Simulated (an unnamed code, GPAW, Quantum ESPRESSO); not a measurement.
# Bands by layer and vacuum level of the (100) face of bcc Be (8-atom slab), part 5 of 8

Wanted: the bands by layer, the work function or ionisation potential, and valence spectra of the (100) face of bcc Be (8-atom slab).

unnamed code, Quantum ESPRESSO 7.5 and GPAW 26.7.0; DFT, PBEsol, plane-wave PAW, default files, scalar-relativistic (the session's first sound run).

So far, work function, upper face (eV): step 2 (relaxing the atoms, PBEsol) 3.35; step 3 (bands by layer, PBEsol) 3.31; step 5 (Quantum ESPRESSO: planar potential) 3.31.

## Step 7: Quantum ESPRESSO: bands

Level of this step: DFT, PBEsol, plane waves, ultrasoft GBRV pseudopotentials, scalar-relativistic (Quantum ESPRESSO).

The bands are solved at chosen points on the fixed potential, and their plane-wave coefficients give each state's share by layer.

Input file bands.in:

```
&control
  calculation = 'bands'
  prefix = 'pes'
  outdir = './tmp'
  pseudo_dir = './pp'
  verbosity = 'high'
/
&system
  ibrav = 0
  nat = 8
  ntyp = 1
  ecutwfc = 40.0
  ecutrho = 200.0
  occupations = 'smearing'
  nbnd = 24
  smearing = 'fd'
  degauss = 0.00367
/
&electrons
  conv_thr = 8e-09
  mixing_beta = 0.3
  electron_maxstep = 120
  mixing_mode = 'local-TF'
  diago_full_acc = .true.
/
ATOMIC_SPECIES
Be 9.0122 be_pbesol_v1.4.uspp.F.UPF
CELL_PARAMETERS angstrom
 2.506241903 0.000000000 0.000000000
 0.000000000 2.506241903 0.000000000
 0.000000000 0.000000000 21.771846659
ATOMIC_POSITIONS crystal
Be 1.000000000 1.000000000 0.698204799
Be 0.500000000 0.500000000 0.643667900
Be 1.000000000 1.000000000 0.586067632
Be 0.500000000 0.500000000 0.528778472
Be 1.000000000 1.000000000 0.471221528
Be 0.500000000 0.500000000 0.413932368
Be 1.000000000 1.000000000 0.356332100
Be 0.500000000 0.500000000 0.301795201
K_POINTS crystal
48
 0.50000000 0.50000000 0.00000000 1
 0.47500000 0.47500000 0.00000000 1
 0.45000000 0.45000000 0.00000000 1
 0.42500000 0.42500000 0.00000000 1
 0.40000000 0.40000000 0.00000000 1
 0.37500000 0.37500000 0.00000000 1
 ! [... 40 more points ...]
 0.50000000 0.42857143 0.00000000 1
 0.50000000 0.46428571 0.00000000 1
```

Launch:

```bash
$ OMP_NUM_THREADS=1 mpirun -n 8 pw.x -nk 8 -in bands.in > bands.out
```

The log of the run:

```text
[banner, memory and clock lines left out]
Program PWSCF v.7.5 starts

          URL

     Atomic positions and unit cell read from directory:
     ./tmp/pes.save/

     Message from routine setup:
     using ibrav=0 with symmetry is DISCOURAGED, use correct ibrav instead

     G-vector sticks info

     bravais-lattice index     =            0
     lattice parameter (alat)  =       4.7361  a.u.
     unit-cell volume          =     922.8643 (a.u.)^3
     number of atoms/cell      =            8
     number of atomic types    =            1
     number of electrons       =        32.00
     number of Kohn-Sham states=           24
     kinetic-energy cutoff     =      40.0000  Ry
     charge density cutoff     =     200.0000  Ry
     Exchange-correlation= SLA  PW   PSX  PSC
                           (   1   4  10   8   0   0   0)

     celldm(1)=   4.736111  celldm(2)=   0.000000  celldm(3)=   0.000000
     celldm(4)=   0.000000  celldm(5)=   0.000000  celldm(6)=   0.000000

     crystal axes: (cart. coord. in units of alat)
               a(1) = (   1.000000   0.000000   0.000000 )
               a(2) = (   0.000000   1.000000   0.000000 )
               a(3) = (   0.000000   0.000000   8.687049 )

     reciprocal axes: (cart. coord. in units 2 pi/alat)
               b(1) = (  1.000000  0.000000  0.000000 )
               b(2) = (  0.000000  1.000000  0.000000 )
               b(3) = (  0.000000  0.000000  0.115114 )

     PseudoPot. # 1 for Be read from file:
     ./pp/be_pbesol_v1.4.uspp.F.UPF
     Pseudo is Ultrasoft, Zval =  4.0
     Generated by new atomic code, or converted to UPF format
     Using radial grid of  769 points,  6 beta functions with:
                l(1) =   0
                l(2) =   0
                l(3) =   0
                l(4) =   1
                l(5) =   1
                l(6) =   2
     Q(r) pseudized with 10 coefficients,  rinner =    1.000   1.000   1.000
                                                       1.000   1.000

     atomic species   valence    mass     pseudopotential
     Be                4.00     9.01220     Be( 1.00)

     16 Sym. Ops., with inversion, found ( 8 have fractional translation)

                                    s                        frac. trans.

      isym =  1     identity

 cryst.   s( 1) = (     1          0          0      )
                  (     0          1          0      )
                  (     0          0          1      )

 cart.    s( 1) = (  1.0000000  0.0000000  0.0000000 )
                  (  0.0000000  1.0000000  0.0000000 )
                  (  0.0000000  0.0000000  1.0000000 )

      isym =  2     180 deg rotation - cart. axis [0,0,1]

 cryst.   s( 2) = (    -1          0          0      )
                  (     0         -1          0      )
                  (     0          0          1      )

 cart.    s( 2) = ( -1.0000000  0.0000000  0.0000000 )
                  (  0.0000000 -1.0000000  0.0000000 )
                  (  0.0000000  0.0000000  1.0000000 )

      isym =  3     180 deg rotation - cart. axis [0,1,0]

 cryst.   s( 3) = (    -1          0          0      )    f =(  0.5000000 )
                  (     0          1          0      )       (  0.5000000 )
                  (     0          0         -1      )       ( -0.0000000 )

 cart.    s( 3) = ( -1.0000000  0.0000000  0.0000000 )    f =(  0.5000000 )
                  (  0.0000000  1.0000000  0.0000000 )       (  0.5000000 )
                  (  0.0000000  0.0000000 -1.0000000 )       ( -0.0000000 )

      isym =  4     180 deg rotation - cart. axis [1,0,0]

 cryst.   s( 4) = (     1          0          0      )    f =(  0.5000000 )
                  (     0         -1          0      )       (  0.5000000 )
                  (     0          0         -1      )       ( -0.0000000 )

 cart.    s( 4) = (  1.0000000  0.0000000  0.0000000 )    f =(  0.5000000 )
                  (  0.0000000 -1.0000000  0.0000000 )       (  0.5000000 )
                  (  0.0000000  0.0000000 -1.0000000 )       ( -0.0000000 )

      isym =  5     180 deg rotation - cart. axis [1,1,0]

 cryst.   s( 5) = (     0          1          0      )    f =(  0.5000000 )
                  (     1          0          0      )       (  0.5000000 )
                  (     0          0         -1      )       ( -0.0000000 )

 cart.    s( 5) = (  0.0000000  1.0000000  0.0000000 )    f =(  0.5000000 )
                  (  1.0000000  0.0000000  0.0000000 )       (  0.5000000 )
                  (  0.0000000  0.0000000 -1.0000000 )       ( -0.0000000 )

      isym =  6     180 deg rotation - cart. axis [1,-1,0]

 cryst.   s( 6) = (     0         -1          0      )    f =(  0.5000000 )
                  (    -1          0          0      )       (  0.5000000 )
                  (     0          0         -1      )       ( -0.0000000 )

 cart.    s( 6) = (  0.0000000 -1.0000000  0.0000000 )    f =(  0.5000000 )
                  ( -1.0000000  0.0000000  0.0000000 )       (  0.5000000 )
                  (  0.0000000  0.0000000 -1.0000000 )       ( -0.0000000 )

      isym =  7      90 deg rotation - cart. axis [0,0,-1]

 cryst.   s( 7) = (     0         -1          0      )
                  (     1          0          0      )
                  (     0          0          1      )

 cart.    s( 7) = (  0.0000000  1.0000000  0.0000000 )
                  ( -1.0000000  0.0000000  0.0000000 )
                  (  0.0000000  0.0000000  1.0000000 )

      isym =  8      90 deg rotation - cart. axis [0,0,1]

 cryst.   s( 8) = (     0          1          0      )
                  (    -1          0          0      )
                  (     0          0          1      )

 cart.    s( 8) = (  0.0000000 -1.0000000  0.0000000 )
                  (  1.0000000  0.0000000  0.0000000 )
                  (  0.0000000  0.0000000  1.0000000 )

      isym =  9     inversion

 cryst.   s( 9) = (    -1          0          0      )    f =(  0.5000000 )
[...]
cart.    s( 9) = ( -1.0000000  0.0000000  0.0000000 )    f =(  0.5000000 )
[...]
isym = 10     inv. 180 deg rotation - cart. axis [0,0,1]

 cryst.   s(10) = (     1          0          0      )    f =(  0.5000000 )
[...]
cart.    s(10) = (  1.0000000  0.0000000  0.0000000 )    f =(  0.5000000 )
[...]
isym = 11     inv. 180 deg rotation - cart. axis [0,1,0]

 cryst.   s(11) = (     1          0          0      )
[...]
cart.    s(11) = (  1.0000000  0.0000000  0.0000000 )
[...]
isym = 12     inv. 180 deg rotation - cart. axis [1,0,0]

 cryst.   s(12) = (    -1          0          0      )
[...]
2        Be     tau(   2) = (  0.5000000  0.5000000  0.6436679  )
         3        Be     tau(   3) = (  1.0000000  1.0000000  0.5860676  )
         4        Be     tau(   4) = (  0.5000000  0.5000000  0.5287785  )
         5        Be     tau(   5) = (  1.0000000  1.0000000  0.4712215  )
         6        Be     tau(   6) = (  0.5000000  0.5000000  0.4139324  )
         7        Be     tau(   7) = (  1.0000000  1.0000000  0.3563321  )
         8        Be     tau(   8) = (  0.5000000  0.5000000  0.3017952  )

     number of k points=    48  Fermi-Dirac smearing, width (Ry)=  0.0037
                       cart. coord. in units 2pi/alat
        k(    1) = (   0.5000000   0.5000000   0.0000000), wk =   0.0416667
        k(    2) = (   0.4750000   0.4750000   0.0000000), wk =   0.0416667
        k(    3) = (   0.4500000   0.4500000   0.0000000), wk =   0.0416667
        k(    4) = (   0.4250000   0.4250000   0.0000000), wk =   0.0416667
        k(    5) = (   0.4000000   0.4000000   0.0000000), wk =   0.0416667
        k(    6) = (   0.3750000   0.3750000   0.0000000), wk =   0.0416667
        k(    7) = (   0.3500000   0.3500000   0.0000000), wk =   0.0416667
        k(    8) = (   0.3250000   0.3250000   0.0000000), wk =   0.0416667
        k(    9) = (   0.3000000   0.3000000   0.0000000), wk =   0.0416667
        k(   10) = (   0.2750000   0.2750000   0.0000000), wk =   0.0416667
        k(   11) = (   0.2500000   0.2500000   0.0000000), wk =   0.0416667
        k(   12) = (   0.2250000   0.2250000   0.0000000), wk =   0.0416667
        k(   13) = (   0.2000000   0.2000000   0.0000000), wk =   0.0416667
        k(   14) = (   0.1750000   0.1750000   0.0000000), wk =   0.0416667
        k(   15) = (   0.1500000   0.1500000   0.0000000), wk =   0.0416667
        k(   16) = (   0.1250000   0.1250000   0.0000000), wk =   0.0416667
[...]
cryst. coord.
[...]
k(   41) = (   0.5000000   0.2142857   0.0000000), wk =   0.0416667
        k(   42) = (   0.5000000   0.2500000   0.0000000), wk =   0.0416667
        k(   43) = (   0.5000000   0.2857143   0.0000000), wk =   0.0416667
        k(   44) = (   0.5000000   0.3214286   0.0000000), wk =   0.0416667
        k(   45) = (   0.5000000   0.3571429   0.0000000), wk =   0.0416667
        k(   46) = (   0.5000000   0.3928571   0.0000000), wk =   0.0416667
        k(   47) = (   0.5000000   0.4285714   0.0000000), wk =   0.0416667
        k(   48) = (   0.5000000   0.4642857   0.0000000), wk =   0.0416667

     Dense  grid:    44109 G-vectors     FFT dimensions: (  24,  24, 192)

     Smooth grid:    31713 G-vectors     FFT dimensions: (  20,  20, 180)

     The potential is recalculated from file :
     ./tmp/pes.save/charge-density

     negative rho (up, down):  4.904E-05 0.000E+00
     Starting wfcs are   40 randomized atomic wfcs

     Band Structure Calculation
     Davidson diagonalization with overlap

     Computing kpt #:     1  of     6 on this pool

     Computing kpt #:     2  of     6 on this pool

     Computing kpt #:     3  of     6 on this pool

     Computing kpt #:     4  of     6 on this pool

     Computing kpt #:     5  of     6 on this pool

     Computing kpt #:     6  of     6 on this pool

     ethr =  2.50E-11,  avg # of iterations = 44.0

     End of band structure calculation

          k = 0.5000 0.5000 0.0000 (  3932 PWs)   bands (ev):

   -97.7168 -97.7168 -97.0713 -97.0713 -96.9839 -96.9839 -96.7291 -96.7291
    -2.1182  -2.1182  -1.2139  -1.2139   0.2926   0.2926   2.3801   2.3801
     3.2036   3.2036   3.2876   3.2876   3.3771   3.3771   5.0430   5.0430

          k = 0.4750 0.4750 0.0000 (  3948 PWs)   bands (ev):

   -97.7169 -97.7169 -97.0714 -97.0714 -96.9840 -96.9839 -96.7292 -96.7291
    -2.2626  -2.0895  -1.3762  -1.1852   0.0849   0.3212   2.0109   2.4085
     3.2296   3.2361   3.3462   3.3656   3.4875   3.7073   4.9806   5.0712

          k = 0.4500 0.4500 0.0000 (  3954 PWs)   bands (ev):

   -97.7170 -97.7170 -97.0716 -97.0715 -96.9843 -96.9838 -96.7293 -96.7292
    -2.6439  -2.0032  -1.7942  -1.0992  -0.4127   0.4069   1.3615   2.4937
     2.8769   3.2319   3.5018   3.5147   4.0217   4.3283   5.1557   5.1855

          k = 0.4250 0.4250 0.0000 (  3952 PWs)   bands (ev):

   -97.7171 -97.7171 -97.0717 -97.0717 -96.9848 -96.9835 -96.7294 -96.7294
    -3.1638  -2.3479  -1.8597  -1.0278  -0.9559   0.5496   0.6746   2.3515
     2.6356   3.1714   3.5225   3.5349   4.7995   5.1264   5.2964   5.7886

          k = 0.4000 0.4000 0.0000 (  3954 PWs)   bands (ev):

   -97.7173 -97.7173 -97.0719 -97.0718 -96.9855 -96.9832 -96.7296 -96.7296
    -3.7450  -2.9536  -1.6722  -1.6588  -0.7554  -0.0017   0.7493   1.7651
     2.8341   2.9756   3.4794   3.4826   5.4931   5.7388   6.0652   6.5808

          k = 0.3750 0.3750 0.0000 (  3956 PWs)   bands (ev):

   -97.7175 -97.7175 -97.0721 -97.0721 -96.9863 -96.9828 -96.7298 -96.7298
[...]
k = 0.3500 0.3500 0.0000 (  3965 PWs)   bands (ev):

[...]
k = 0.3250 0.3250 0.0000 (  3965 PWs)   bands (ev):

[...]
k = 0.3000 0.3000 0.0000 (  3949 PWs)   bands (ev):

[...]
k = 0.2750 0.2750 0.0000 (  3933 PWs)   bands (ev):

[...]
k = 0.2500 0.2500 0.0000 (  3925 PWs)   bands (ev):

[...]
k = 0.2250 0.2250 0.0000 (  3913 PWs)   bands (ev):

[...]
k = 0.2000 0.2000 0.0000 (  3933 PWs)   bands (ev):

[...]
k = 0.1750 0.1750 0.0000 (  3929 PWs)   bands (ev):

[...]
k = 0.1500 0.1500 0.0000 (  3937 PWs)   bands (ev):

[...]
k = 0.1250 0.1250 0.0000 (  3947 PWs)   bands (ev):

[...]
k = 0.5000 0.2143 0.0000 (  3944 PWs)   bands (ev):

[...]
k = 0.5000 0.2500 0.0000 (  3938 PWs)   bands (ev):

[...]
k = 0.5000 0.2857 0.0000 (  3944 PWs)   bands (ev):

[...]
k = 0.5000 0.3214 0.0000 (  3936 PWs)   bands (ev):

[...]
k = 0.5000 0.3571 0.0000 (  3952 PWs)   bands (ev):

[...]
k = 0.5000 0.3929 0.0000 (  3952 PWs)   bands (ev):

[...]
-2.5894  -2.5894  -1.7513  -1.7513  -0.4036  -0.4036   1.3047   1.3047
     3.8234   3.8234   4.0712   4.0712   4.1238   4.1238   5.2615   5.2615

          k = 0.5000 0.4286 0.0000 (  3950 PWs)   bands (ev):

   -97.7170 -97.7170 -97.0715 -97.0715 -96.9840 -96.9840 -96.7292 -96.7292
    -2.3463  -2.3463  -1.4767  -1.4767  -0.0572  -0.0572   1.7676   1.7676
     3.6145   3.6145   3.6956   3.6956   3.7445   3.7445   5.0433   5.0433

          k = 0.5000 0.4643 0.0000 (  3946 PWs)   bands (ev):

   -97.7169 -97.7169 -97.0714 -97.0714 -96.9839 -96.9839 -96.7291 -96.7291
    -2.1787  -2.1787  -1.2841  -1.2841   0.1967   0.1967   2.1786   2.1786
     3.3118   3.3118   3.3999   3.3999   3.5231   3.5231   5.0066   5.0066

     XML data file, pseudopotentials, collected wavefunctions

```

A(k,E), total over k along the path and E. Zero: Fermi level.

Values in eV⁻¹, 12 rows by 16 columns, each cell a mean:
```
1.26 0.59 0.58 0.64 0.95 0.77 0.69 0.86 0.80 0.63 1.13 1.42 1.12 0.78 2.80 1.11
3.95 2.22 1.82 1.44 1.58 0.46 0.20 0.26 1.31 1.00 0.74 0.70 1.16 1.76 2.29 4.71
2.72 2.08 1.23 1.21 0.97 0.81 0.91 0.91 0.69 1.17 1.46 1.51 1.04 0.39 0.31 1.95
1.22 0.88 1.35 1.41 0.84 0.18 0.18 0.18 0.51 0.17 0.17 0.16 0.13 0.12 0.30 1.61
0.67 1.25 1.13 1.31 0.67 0.81 0.51 0.67 1.04 0.32 0.08 0.08 0.08 0.13 1.17 0.52
1.62 1.11 1.41 1.13 0.31 0.32 0.61 0.46 0.39 0.81 0.10 0.08 0.11 0.63 1.08 1.69
0.93 1.43 1.38 0.42 0.79 0.37 0.18 0.23 0.70 1.56 0.39 0.18 0.47 1.44 1.36 0.83
1.87 1.56 0.85 0.68 0.24 0.75 0.90 0.87 0.45 0.83 1.74 1.57 1.68 1.11 1.42 1.98
1.90 1.18 0.66 0.40 0.64 0.18 0.18 0.17 0.36 1.00 1.26 0.83 1.03 1.65 2.00 1.96
0.45 0.93 0.61 0.58 0.47 0.83 0.56 0.73 0.75 0.34 1.72 1.95 1.80 2.10 1.74 0.35
0.10 0.81 0.80 0.55 0.39 0.26 0.51 0.37 0.21 0.73 1.13 2.12 2.39 1.92 0.32 0.09
0.05 0.36 0.84 0.53 0.68 0.47 0.06 0.22 0.79 0.40 0.89 2.11 1.62 0.33 0.09 0.05
```
Columns: k along the path (Å⁻¹) from 0 to 4.28; rows upwards: E (eV) from -7.7 to 2.13.

Peaks of A(k,E) at the labelled points: for each region the eleven nearest the zero at most, each over 6 % of that point's highest, and the highest may be left out; weight and spread sum the levels within three half widths or 0.3 eV, so near peaks share levels. Peaks of the spectral function, the first 40 of 48 rows:

```
point  weight on  E (eV)  A (1/eV)  weight near the peak  rms spread of levels (eV)
    M      total   -4.78     3.375                     2                          0
    M      total   -3.88     3.418                     2                          0
    M      total   -2.36      3.33                     2                          0
    M      total   -0.28     3.695                     2                          0
    M      total    0.62      8.75                     6                      0.071
    M        top   -4.78     0.816                 0.463                          0
    M        top   -3.88     1.443                 0.867                          0
    M        top   -2.36     1.114                 0.668                          0
    M        top   -0.28     1.237                 0.681                          0
    M        top     0.6     2.501                   1.7                       0.07
    M     middle   -4.78     1.743                 1.073                          0
    M     middle   -3.88     0.532                 0.265                          0
    M     middle   -2.36     1.102                 0.664                          0
    M     middle   -0.28     1.222                 0.638                          0
    M     middle    0.64     3.804                 2.601                      0.067
    Γ      total   -6.12     1.612                     1                          0
    Γ      total   -4.06     1.626                     1                          0
    Γ      total   -2.02      1.63                     1                          0
    Γ      total     0.1     1.638                     1                          0
    Γ      total    2.12     1.688                     1                          0
    Γ        top   -6.12      0.64                 0.398                          0
    Γ        top   -4.06     0.614                 0.377                          0
    Γ        top   -2.02     0.632                 0.388                          0
    Γ        top     0.1     0.695                 0.427                          0
    Γ        top     2.1     0.537                 0.322                          0
    Γ     middle   -6.12      0.33                 0.205                          0
    Γ     middle   -4.06     0.397                 0.245                          0
    Γ     middle   -2.02     0.362                 0.223                          0
    Γ     middle     0.1     0.235                 0.142                          0
    Γ     middle     2.1     0.426                 0.263                          0
    X      total   -7.38     3.519                     2                          0
    X      total   -6.74     3.611                     2                          0
    X      total   -5.78     3.422                     2                          0
    X      total   -4.32     3.284                     2                          0
    X      total    0.36      3.24                     2                          0
    X      total    2.06     3.227                     2                          0
    X        top   -7.38     0.814                 0.427                          0
    X        top   -6.74     1.431                 0.834                          0
    X        top   -5.78     0.946                 0.537                          0
    X        top   -4.32     1.403                 0.862                          0
```

Levels are drawn here with a half width of 0.2 eV, so heights of A(k,E) don't compare between steps with other widths.

(Continued in part 6 of 8.)

[Logs are printed without paths, hosts, clocks, repeated set-up lines and the standing remarks that a program may print on its own settings, such as how far it seeks lower states.]

[Hosts, paths, dates, database ids (printed as entryN), source tags and the programs' standing remarks are cut or masked in the printed files.]

[Maps of the electrostatic potential energy from the unnamed code leave out the sawtooth potential of an applied field or a dipole correction, so their vacuum need not be flat; work functions include it.]
